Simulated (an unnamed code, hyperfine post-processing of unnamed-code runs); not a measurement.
# Cr2O3: muon sites and local fields

Wanted: stable muon positions in Cr2O3, their energies and the fields they feel. The muon is a hydrogen atom in the runs.

Main program and level: unnamed code; DFT, PBE+U, plane-wave PAW, PAW set soft_2, collinear spin, scalar-relativistic.

## (1) The structure

The structure is trigonal, space group R-3c (No. 167). The conventional cell has a = 4.957 Å, b = 4.957 Å, c = 13.592 Å, α = 90.00°, β = 90.00°, γ = 120.00°. Nearest to Cr lie 6 O at 1.96 to 2.01 Å. Nearest to O lie 4 Cr at 1.96 to 2.01 Å. O has 4 Cr at 1.96 to 2.01 Å nearest. Farther neighbours and most contacts between anions are not listed.

The magnetic order is assumed, not searched for: a collinear antiferromagnetic pattern that fits the cell.

## (2) The host

The host is run first, to get the moments from which the muon runs start.

input.yaml

```yaml
crystal:
  lattice:
    - [2.4785, 4.29288793, 0.0]
    - [-2.4785, 1.43096264, 4.53076667]
    - [4.957, -2.86192528, 4.53076667]
  atoms:
    - { symbol: Cr, position: [0.0, 0.69496, 0.34748], spin: 3.0 }
    - { symbol: Cr, position: [0.5, 0.19496, 0.84748], spin: 3.0 }
    - { symbol: Cr, position: [0.0, 0.30504, 0.15252], spin: 3.0 }
    - { symbol: Cr, position: [0.5, 0.80504, 0.65252], spin: 3.0 }
    - { symbol: Cr, position: [0.0, 0.30504, 0.65252], spin: -3.0 }
    - { symbol: Cr, position: [0.5, 0.80504, 0.15252], spin: -3.0 }
    - { symbol: Cr, position: [0.0, 0.69496, 0.84748], spin: -3.0 }
    - { symbol: Cr, position: [0.5, 0.19496, 0.34748], spin: -3.0 }
    - { symbol: O, position: [0.8058, 0.0, 0.75] }
    - { symbol: O, position: [0.3058, 0.5, 0.25] }
    - { symbol: O, position: [0.8471, 0.3471, 0.4029] }
    - { symbol: O, position: [0.3471, 0.8471, 0.9029] }
    - { symbol: O, position: [0.3471, 0.1529, 0.5971] }
    - { symbol: O, position: [0.8471, 0.6529, 0.0971] }
    - { symbol: O, position: [0.1942, 0.0, 0.25] }
    - { symbol: O, position: [0.6942, 0.5, 0.75] }
    - { symbol: O, position: [0.1529, 0.6529, 0.5971] }
    - { symbol: O, position: [0.6529, 0.1529, 0.0971] }
    - { symbol: O, position: [0.6529, 0.8471, 0.4029] }
    - { symbol: O, position: [0.1529, 0.3471, 0.9029] }
magnetization:
  spin_polarized: true
kpoints:
  mp_grid: { grid: [3, 2, 2] }
scf:
  lower_state_search: "off"
  occupations: { method: fermi_dirac, width: 0.05 }
hamiltonian:
  xc: pbe
  hubbard: [{ species: Cr, l: d, u_eff: 3.5 }]
output:
  efg:
    contact_densities: true
    quadrupole_moments_barn: { Cr: -0.15, O: -0.02558 }
  forces: true
```

Launch:

```sh
> dft run input.yaml --threads 4 --pin off --max-ram 8192MiB --backend cpu --events-out ev --progress --plain --runs-dir out
```

Numbers of over 12 decimals in the logs are rounded to 6 here.

The program printed:

```text
[...]
Engine: dft, aarch64-unknown-linux-gnu
Pseudopotentials: kind: paw
Pseudopotential: Cr, paw, valence charge 14, recommended cutoff 420 eV (normal), Cr.paw
Pseudopotential: O, paw, valence charge 6, recommended cutoff 420 eV (normal), O.paw
Functional definition: PBE
  parameter kappa = 0.804
  parameter beta = 0.066725
  exchange = pbe_x(kappa = kappa, mu = beta*pi^2/3)
  correlation = pbe_c(beta = beta)
Crystal: 20 atoms, lattice volume = 192.828 Å³
Basis set: ecut = 420 eV, 3757 PW (Γ), exchange–correlation on 72×72×100 points (8 copies of the dense FFT grid, shifted against one another)
Bands: 125, of which v1, the nominal top of the filled ones, is band 92 counted from 1 (91 counted from 0)
Symmetry: 4 space group operations
Space group: R32 (ITA 155), of the structure as read, at distance tolerance 5.8e-5 Å
[...]
atom   7  Cr    -0.00125598    -0.00083444     0.38323111
  atom   8  Cr    -0.00125598    -0.00083444     0.38323111
[...]
atom  17  O      0.03876438    -0.06824896    -0.00073706
  atom  18  O      0.03876438    -0.06824896    -0.00073706
  atom  19  O     -0.07848752    -0.00055354     0.00073706
  atom  20  O     -0.07848752    -0.00055354     0.00073706
  max |Σ_I F_I| component: 1.53e-6 eV/Å
--- PAW observables at the nuclei: V_zz in 10²¹ V/m², potentials from the cell's mean, atoms counted from 1 ---
[...]
atom   3  Cr V_zz =    -0.350550   η = 0.0503   by run symmetry: allowed   C_q = +1.2714 MHz
            electrostatic potential = -2860.056397 V   contact ρ = 76322.880754 e/Å³   contact ρ_s (e/Å³): all electrons -2.663986, valence +2.764966
  atom   4  Cr V_zz =    -0.350550   η = 0.0503   by run symmetry: allowed   C_q = +1.2714 MHz
            electrostatic potential = -2860.056397 V   contact ρ = 76322.880754 e/Å³   contact ρ_s (e/Å³): all electrons -2.663986, valence +2.764966
[...]
Occupation matrices written to <dir>
[key lines of the parts left out:]
SCF converged after 12 iterations
Magnetization: 0.0000 μB (92.0000 up, 92.0000 down)
Free energy (F): -33824.275582 eV
Fermi energy:    12.915059 eV
```

The job ended after 17 s (4 threads of Arm Neoverse V1, shared host; peak memory 0.95 GiB).

The magnetic ions carry 2.40 μB in their spheres.

The cell carries a net spin moment of 0.00 μB and an absolute one of 24.44 μB, so the moments cancel. Forces of up to 0.38 eV/Å remain, so this geometry is not at rest at this level.

## (3) Start at (0.010, -0.006, 0.002), cell charge +1

The muon is put into a void, 2.01 Å from the nearest atom. The cell has one electron fewer, as for a bare positive muon.

input.yaml

```yaml
crystal:
  lattice:
    - [2.4785, 4.29288793, 0.0]
    - [-2.4785, 1.43096264, 4.53076667]
    - [4.957, -2.86192528, 4.53076667]
  atoms:
    - { symbol: Cr, position: [0.0, 0.69496, 0.34748], spin: 2.4 }
    - { symbol: Cr, position: [0.5, 0.19496, 0.84748], spin: 2.4 }
    - { symbol: Cr, position: [0.0, 0.30504, 0.15252], spin: 2.4 }
    - { symbol: Cr, position: [0.5, 0.80504, 0.65252], spin: 2.4 }
    - { symbol: Cr, position: [0.0, 0.30504, 0.65252], spin: -2.4 }
    - { symbol: Cr, position: [0.5, 0.80504, 0.15252], spin: -2.4 }
    - { symbol: Cr, position: [0.0, 0.69496, 0.84748], spin: -2.4 }
    - { symbol: Cr, position: [0.5, 0.19496, 0.34748], spin: -2.4 }
    - { symbol: O, position: [0.8058, 0.0, 0.75] }
    - { symbol: O, position: [0.3058, 0.5, 0.25] }
    - { symbol: O, position: [0.8471, 0.3471, 0.4029] }
    - { symbol: O, position: [0.3471, 0.8471, 0.9029] }
    - { symbol: O, position: [0.3471, 0.1529, 0.5971] }
    - { symbol: O, position: [0.8471, 0.6529, 0.0971] }
    - { symbol: O, position: [0.1942, 0.0, 0.25] }
    - { symbol: O, position: [0.6942, 0.5, 0.75] }
    - { symbol: O, position: [0.1529, 0.6529, 0.5971] }
    - { symbol: O, position: [0.6529, 0.1529, 0.0971] }
    - { symbol: O, position: [0.6529, 0.8471, 0.4029] }
    - { symbol: O, position: [0.1529, 0.3471, 0.9029] }
    - { symbol: H, position: [0.01028, -0.00624, 0.00182] }
magnetization:
  spin_polarized: true
total_charge: 1
kpoints:
  mp_grid: { grid: [3, 2, 2] }
scf:
  lower_state_search: "off"
  occupations: { method: fermi_dirac, width: 0.05 }
hamiltonian:
  xc: pbe
  hubbard: [{ species: Cr, l: d, u_eff: 3.5 }]
output:
  efg:
    contact_densities: true
    quadrupole_moments_barn: { Cr: -0.15, O: -0.02558 }
  forces: true
# [... lines on directions and stored grids left out ...]
relax:
  f_tol: 0.03
  max_steps: 35
```

The program printed:

```text
[...]
Crystal: 21 atoms, lattice volume = 192.828 Å³
Basis set: ecut = 420 eV, 3757 PW (Γ), exchange–correlation on 72×72×100 points (8 copies of the dense FFT grid, shifted against one another)
Bands: 123, of which v1, the nominal top of the filled ones, is band 92 counted from 1 (91 counted from 0)
Symmetry: 1 space group operations
[...]
k-points: 8 of 12 (time reversal used)
[...]
Starting moments: Σ|m| = 19.2 μB on 8 of 21 sites
Starting magnetic order: compensated ferrimagnet; no operation exchanges its spin sublattices
[...]
SCF iter  13: F=—  HF=-33850.133235 eV  |F-HF|=—  |Δ(HF+E_count)|=   7.79e-3  Δρ=9.55e-4 (↑9.54e-4 ↓9.55e-4)  dr2=2.62e-5  dr2_m=1.61e-3  M=0.000 μB ∫|m|=24.420 μB  β_m=0.30  ethr=4.01e-8  ⟨swp⟩=2.2  Hψ=3112  notcnv=0  defer=356
[...]
spin-set hold released at iteration 13 (site moments contracting): the magnetisation degrees of freedom join the quasi-Newton model from the next iteration; the mixer history was flushed
SCF iter  14: F=—  HF=-33850.137789 eV  |F-HF|=—  |Δ(HF+E_count)|=   4.55e-3  Δρ=8.38e-4 (↑8.38e-4 ↓8.38e-4)  dr2=1.16e-4  dr2_m=1.22e-3  M=0.000 μB ∫|m|=24.394 μB  β_m=0.61  ethr=1.22e-8  ⟨swp⟩=9.9  Hψ=13866  notcnv=0
[...]
SCF iter  17: F=-33850.144538 eV  HF=-33850.144544 eV  |F-HF|=6.03e-6  |Δ(HF+E_count)|=   3.53e-5  Δρ=5.71e-5 (↑5.66e-5 ↓5.71e-5)  dr2=9.62e-6  dr2_m=3.30e-6  M=0.000 μB ∫|m|=24.283 μB  ethr=1.22e-8  ⟨swp⟩=9.4  Hψ=11652  notcnv=0
SCF 1 converged in 17 iterations: F = -33850.144538 eV  dr2 = 9.62e-6
  Residual-converged pass: ⟨swp⟩=1.0  Hψ=2032  notcnv=0  max |occ|·‖R‖ = 7.0e-9 eV (tolerance 1.0e-8 eV)  dr2=9.62e-6  dr2_m=3.30e-6  dr2_onsite=6.87e-6  max |Δocc| = 2.2e-16
[...]
relax step   1: F+E_penalty+E_count = -33850.14453826 eV  Δ(F+E_penalty+E_count) = +0.000e0 eV  max|allowed force component| = 8.841e-1 eV/Å  Δτ_max = 0.0000 Å  (17 SCF iters, dr2 threshold 2.25e-5 eV, accepted)
[...]
relax step   2: F+E_penalty+E_count = -33850.27582138 eV  Δ(F+E_penalty+E_count) = -1.313e-1 eV  max|allowed force component| = 4.115e-1 eV/Å  Δτ_max = 0.0581 Å  (6 SCF iters, dr2 threshold 4.89e-5 eV, accepted)
[...]
relax step   5: F+E_penalty+E_count = -33851.44343927 eV  Δ(F+E_penalty+E_count) = -5.579e-1 eV  max|allowed force component| = 1.612e0 eV/Å  Δτ_max = 0.1936 Å  (6 SCF iters, dr2 threshold 1.00e-4 eV, accepted)
[...]
Free energy (F): -33852.322829 eV
[...]
Internal energy: -33852.322829 eV  (E = F + TS)
E sigma→0 (E₀):  -33852.322829 eV
Fermi energy:    12.960888 eV
[...]
--- Forces (eV/Å), atoms counted from 1 ---
  atom   1  Cr    -0.00126874     0.00411419    -0.00815722
  atom   2  Cr     0.00578690    -0.01326570     0.00171073
  atom   3  Cr    -0.00194518    -0.00213684     0.00234125
  atom   4  Cr     0.00486661    -0.01257269     0.00659171
  atom   5  Cr    -0.00044400    -0.00196819     0.00890668
  atom   6  Cr     0.00152080     0.00399471    -0.00497748
  atom   7  Cr     0.00176537     0.00680733    -0.00019196
  atom   8  Cr    -0.00334656     0.00099541    -0.00603083
[...]
atom  18  O     -0.00507076     0.00157002     0.00046462
  atom  19  O     -0.00164494    -0.00123038    -0.00110976
  atom  20  O      0.00038418    -0.00127805    -0.00299558
  atom  21  H     -0.00465369    -0.00078629     0.00664923
  max |Σ_I F_I| component: 8.98e-5 eV/Å
[...]
atom   5  Cr V_zz =    -1.035438   η = 0.3084   by run symmetry: allowed   C_q = +3.7555 MHz
[...]
atom   8  Cr V_zz =    +0.551965   η = 0.6713   by run symmetry: allowed   C_q = -2.0020 MHz
[...]
--- Band table (eV; the first three rows and the last of 16) ---
[...]
Occupation matrices written to <dir>
--- Relaxed structure (12 steps of the walk, 12 accepted, 0 SCFs on fresh bases) ---
  F+E_penalty+E_count = -33852.32282942 eV   max|allowed force component| = 1.326e-2 eV/Å
  atoms:
    - { symbol: Cr, position: [-0.00546722, 0.698722, 0.352024] }
    - { symbol: Cr, position: [0.507298, 0.207388, 0.847477] }
    - { symbol: Cr, position: [-0.00726766, 0.304385, 0.156828] }
    - { symbol: Cr, position: [0.488759, 0.806899, 0.645795] }
    - { symbol: Cr, position: [-0.00494014, 0.296103, 0.647536] }
    - { symbol: Cr, position: [0.497780, 0.801883, 0.164151] }
    - { symbol: Cr, position: [-0.023105, 0.679869, 0.847393] }
    - { symbol: Cr, position: [0.493866, 0.203315, 0.350231] }
    - { symbol: O, position: [0.794655, -0.00625044, 0.752409] }
    - { symbol: O, position: [0.297015, 0.502664, 0.253992] }
    - { symbol: O, position: [0.841343, 0.350942, 0.403025] }
    - { symbol: O, position: [0.310101, 0.861691, 0.919101] }
    - { symbol: O, position: [0.344751, 0.152902, 0.600930] }
    - { symbol: O, position: [0.838107, 0.650433, 0.098991] }
    - { symbol: O, position: [0.190869, 0.00144369, 0.253905] }
    - { symbol: O, position: [0.685018, 0.502036, 0.743908] }
    - { symbol: O, position: [0.144578, 0.648689, 0.601163] }
    - { symbol: O, position: [0.647123, 0.152351, 0.099566] }
    - { symbol: O, position: [0.648911, 0.852517, 0.406612] }
    - { symbol: O, position: [0.144259, 0.335927, 0.903556] }
    - { symbol: H, position: [0.176627, -0.010150, -0.046771] }
[key lines of the parts left out:]
SCF converged after 7 iterations
Magnetization: 0.0000 μB (92.0000 up, 92.0000 down)
```

Elapsed: 3 min, on 4 threads; peak memory 1.1 GiB; 12 min of CPU time.

Relaxation path:

| step | energy less that of the first step (eV) | largest force component (eV/Å) |
| --- | --- | --- |
| 1 | 0.0000 | 0.8841 |
| 2 | -0.1313 | 0.4115 |
| 3 | -0.3472 | 0.9043 |
| 4 | -0.7410 | 1.3213 |
| 5 | -1.2989 | 1.6118 |
| 6 | -1.7647 | 1.1810 |
| 7 | -1.8718 | 2.4345 |
| 8 | -2.0917 | 0.8675 |
| 9 | -2.0936 | 0.5031 |
| 10 | -2.1661 | 0.2063 |
| 11 | -2.1771 | 0.0426 |
| 12 | -2.1783 | 0.0133 |

The atoms that moved most (Å):

| atom | dx | dy | dz | length |
| --- | --- | --- | --- | --- |
| H21 | 0.181 | 0.848 | -0.238 | 0.899 |
| O12 | -0.048 | -0.184 | 0.140 | 0.236 |
| Cr7 | -0.020 | -0.121 | -0.069 | 0.140 |
| Cr6 | 0.060 | -0.047 | 0.038 | 0.086 |
| Cr2 | -0.013 | 0.049 | 0.056 | 0.076 |
| Cr4 | -0.066 | -0.026 | -0.022 | 0.074 |
| O20 | 0.010 | -0.055 | -0.048 | 0.073 |
| Cr5 | -0.015 | -0.020 | -0.063 | 0.068 |

Final coordinates:

```cif
data_structure
_symmetry_space_group_name_H-M 'P 1'
_symmetry_Int_Tables_number 1
_cell_length_a 4.9570
_cell_length_b 5.3590
_cell_length_c 7.3000
_cell_angle_alpha 83.915
_cell_angle_beta 90.000
_cell_angle_gamma 90.000
_cell_volume 192.83
loop_
_atom_site_label
_atom_site_type_symbol
_atom_site_fract_x
_atom_site_fract_y
_atom_site_fract_z
_atom_site_occupancy
Cr1 Cr 0.99453 0.69872 0.35202 1
Cr2 Cr 0.50730 0.20739 0.84748 1
Cr3 Cr 0.99273 0.30439 0.15683 1
Cr4 Cr 0.48876 0.80690 0.64579 1
Cr5 Cr 0.99506 0.29610 0.64754 1
Cr6 Cr 0.49778 0.80188 0.16415 1
Cr7 Cr 0.97689 0.67987 0.84739 1
Cr8 Cr 0.49387 0.20331 0.35023 1
O9 O 0.79466 0.99375 0.75241 1
O10 O 0.29701 0.50266 0.25399 1
O11 O 0.84134 0.35094 0.40302 1
O12 O 0.31010 0.86169 0.91910 1
O13 O 0.34475 0.15290 0.60093 1
O14 O 0.83811 0.65043 0.09899 1
O15 O 0.19087 0.00144 0.25390 1
O16 O 0.68502 0.50204 0.74391 1
O17 O 0.14458 0.64869 0.60116 1
O18 O 0.64712 0.15235 0.09957 1
O19 O 0.64891 0.85252 0.40661 1
O20 O 0.14426 0.33593 0.90356 1
H21 H 0.17663 0.98985 0.95323 1
```

Nearest to the muon at the end: O 1.00 Å, O 1.86 Å, Cr 2.11 Å, Cr 2.15 Å, O 2.20 Å, Cr 2.36 Å. Contact field -0.158 T.

Local field by direction of the up moments, on the Cartesian axes of the input's lattice (dipolar tensor of the spin density, contact field, Lorentz field 0.000 T):

| moments along | dipolar field (T) | \|B\| (T) | precession (MHz) |
| --- | --- | --- | --- |
| x | -0.715, -0.260, -0.164 | 0.926 | 125.5 |
| y | -0.260, 0.742, -0.392 | 0.749 | 101.6 |
| z | -0.164, -0.392, -0.027 | 0.464 | 62.8 |

The relaxation ends 104 meV an atom lower, with a largest force component of 0.013 eV/Å.

## (4) Start at (0.645, -0.053, 0.814), cell charge +1

The muon is put 0.95 Å from its nearest atom, a rough guess at a bonding site. The cell has one electron fewer, as for a bare positive muon.

Edit input.yaml of step 3 so:

```diff
@@ -26,3 +26,3 @@
     - { symbol: O, position: [0.1529, 0.3471, 0.9029] }
-    - { symbol: H, position: [0.01028, -0.00624, 0.00182] }
+    - { symbol: H, position: [0.64487, -0.05301, 0.81405] }
 magnetization:
```

The program printed:

```text
[...]
Crystal: 21 atoms, lattice volume = 192.828 Å³
Basis set: ecut = 420 eV, 3757 PW (Γ), exchange–correlation on 72×72×100 points (8 copies of the dense FFT grid, shifted against one another)
Bands: 123, of which v1, the nominal top of the filled ones, is band 92 counted from 1 (91 counted from 0)
[... 1 set-up line as in the run before ...]
[...]
k-points: 8 of 12 (time reversal used)
[...]
Starting moments: Σ|m| = 19.2 μB on 8 of 21 sites
[...]
SCF iter  15: F=—  HF=-33849.682261 eV  |F-HF|=—  |Δ(HF+E_count)|=   2.57e-3  Δρ=7.08e-4 (↑6.99e-4 ↓7.08e-4)  dr2=1.20e-4  dr2_m=8.45e-4  M=-0.000 μB ∫|m|=24.441 μB  β_m=0.30  ethr=1.73e-7  ⟨swp⟩=2.1  Hψ=2572  notcnv=0  defer=381
[...]
- { symbol: Cr, position: [0.483972, 0.793819, 0.646681] }
    - { symbol: Cr, position: [-0.00495845, 0.305224, 0.637761] }
    - { symbol: Cr, position: [0.488111, 0.796139, 0.148017] }
    - { symbol: Cr, position: [-0.0033429, 0.675250, 0.846876] }
    - { symbol: Cr, position: [0.489971, 0.193671, 0.342698] }
    - { symbol: O, position: [0.813416, 0.00217873, 0.767180] }
    - { symbol: O, position: [0.292436, 0.495749, 0.245968] }
    - { symbol: O, position: [0.836305, 0.346487, 0.396096] }
    - { symbol: O, position: [0.336617, 0.841547, 0.897177] }
    - { symbol: O, position: [0.339920, 0.146323, 0.592585] }
    - { symbol: O, position: [0.838409, 0.648322, 0.092783] }
    - { symbol: O, position: [0.186778, -0.00281942, 0.244932] }
    - { symbol: O, position: [0.684281, 0.494077, 0.743060] }
    - { symbol: O, position: [0.142053, 0.649155, 0.593133] }
    - { symbol: O, position: [0.644983, 0.144651, 0.087311] }
    - { symbol: O, position: [0.642888, 0.846943, 0.400280] }
    - { symbol: O, position: [0.132338, 0.335703, 0.897031] }
    - { symbol: H, position: [0.849262, 0.037019, 0.897812] }
[key lines of the parts left out:]
SCF converged after 5 iterations
Magnetization: 0.0000 μB (92.0000 up, 92.0000 down)
Free energy (F): -33852.265181 eV
Fermi energy:    12.893629 eV
```

The job ended after 3.1 min (4 threads; peak memory 1.1 GiB).

Relaxation path:

| step | energy less that of the first step (eV) | largest force component (eV/Å) |
| --- | --- | --- |
| 1 | 0.0000 | 5.4408 |
| 2 | -1.1712 | 2.2819 |
| 3 | -1.6788 | 0.7628 |
| 4 | -1.8255 | 0.9335 |
| 5 | -1.9937 | 0.8219 |
| 6 | -2.1708 | 0.9279 |
| 7 | -2.3577 | 0.6918 |
| 8 | -2.5006 | 0.4928 |
| 9 | -2.5673 | 0.2489 |
| 10 | -2.5775 | 0.1203 |
| 11 | -2.5788 | 0.0318 |
| 12 | -2.5790 | 0.0052 |

The atoms that moved most (Å):

| atom | dx | dy | dz | length |
| --- | --- | --- | --- | --- |
| H21 | 0.699 | 0.767 | 0.787 | 1.302 |
| Cr2 | -0.104 | -0.098 | 0.003 | 0.143 |
| O9 | 0.099 | -0.013 | 0.088 | 0.133 |
| O20 | -0.052 | -0.088 | -0.078 | 0.128 |
| Cr4 | -0.041 | -0.068 | -0.077 | 0.111 |
| Cr5 | -0.086 | 0.021 | -0.066 | 0.110 |
| Cr7 | 0.038 | -0.041 | -0.092 | 0.107 |
| O18 | -0.048 | -0.018 | -0.082 | 0.096 |

Final coordinates:

```cif
data_structure
_symmetry_space_group_name_H-M 'P 1'
_symmetry_Int_Tables_number 1
_cell_length_a 4.9570
_cell_length_b 5.3590
_cell_length_c 7.3000
_cell_angle_alpha 83.915
_cell_angle_beta 90.000
_cell_angle_gamma 90.000
_cell_volume 192.83
loop_
_atom_site_label
_atom_site_type_symbol
_atom_site_fract_x
_atom_site_fract_y
_atom_site_fract_z
_atom_site_occupancy
Cr1 Cr 0.98932 0.69744 0.34241 1
Cr2 Cr 0.47245 0.20026 0.84294 1
Cr3 Cr 0.98967 0.29986 0.15133 1
Cr4 Cr 0.48397 0.79382 0.64668 1
Cr5 Cr 0.99504 0.30522 0.63776 1
Cr6 Cr 0.48811 0.79614 0.14802 1
Cr7 Cr 0.99666 0.67525 0.84688 1
Cr8 Cr 0.48997 0.19367 0.34270 1
O9 O 0.81342 0.00218 0.76718 1
O10 O 0.29244 0.49575 0.24597 1
O11 O 0.83631 0.34649 0.39610 1
O12 O 0.33662 0.84155 0.89718 1
O13 O 0.33992 0.14632 0.59258 1
O14 O 0.83841 0.64832 0.09278 1
O15 O 0.18678 0.99718 0.24493 1
O16 O 0.68428 0.49408 0.74306 1
O17 O 0.14205 0.64916 0.59313 1
O18 O 0.64498 0.14465 0.08731 1
O19 O 0.64289 0.84694 0.40028 1
O20 O 0.13234 0.33570 0.89703 1
H21 H 0.84926 0.03702 0.89781 1
```

Nearest to the muon at the end: O 1.01 Å, O 1.85 Å, Cr 2.08 Å, O 2.13 Å, Cr 2.14 Å, Cr 2.37 Å. Contact field -0.171 T.

Local field by direction of the up moments, on the Cartesian axes of the input's lattice (dipolar tensor of the spin density, contact field, Lorentz field 0.000 T):

| moments along | dipolar field (T) | \|B\| (T) | precession (MHz) |
| --- | --- | --- | --- |
| x | 0.150, 0.792, 0.423 | 0.898 | 121.7 |
| y | 0.792, -0.102, 0.050 | 0.839 | 113.8 |
| z | 0.423, 0.050, -0.047 | 0.479 | 64.9 |

The relaxation ends 123 meV an atom lower, with a largest force component of 0.0052 eV/Å.

## (5) The sites together

| start | cell charge | energy above the lowest of this charge (eV) | nearest atoms (Å) | contact field (T) | precession, moments along x, y, z (MHz) |
| --- | --- | --- | --- | --- | --- |
| 1 | +1 | 0.00 | O 1.00, O 1.86 | -0.158 | 125.5, 101.6, 62.8 |
| 2 | +1 | 0.06 | O 1.01, O 1.85 | -0.171 | 121.7, 113.8, 64.9 |

## (6) What came out

```
lowest site found : O 1.00, O 1.86 Å; precession 125.5, 101.6, 62.8 MHz for moments along x, y, z
```

What this shows: The positive muon binds to one O at 1.00 Å. With the assumed pattern its spin would precess in zero field at 125, 102 or 63 MHz for moments along x, y or z. The field hangs on the pattern, which need not be the crystal's real order. Two starts end with the same nearest neighbours, probably on sites alike in the crystal; the cell's shape, the spin pattern and the force tolerance can still part their energies a little. Only a few starting points were tried, so a lower site may exist. The muon is held at rest: its zero-point motion, several tenths of an eV, can reorder sites and changes contact couplings. A charged cell sits in a uniform background, and the muon's images lie only 5.0 Å apart, which can shift site energies by tenths of an eV.

[Logs are printed without paths, hosts, clocks, repeated set-up lines and the standing remarks that a program may print on its own settings, such as how far it seeks lower states.]

[Hosts, paths, dates, database ids (printed as entryN), source tags and the programs' standing remarks are cut or masked in the printed files.]
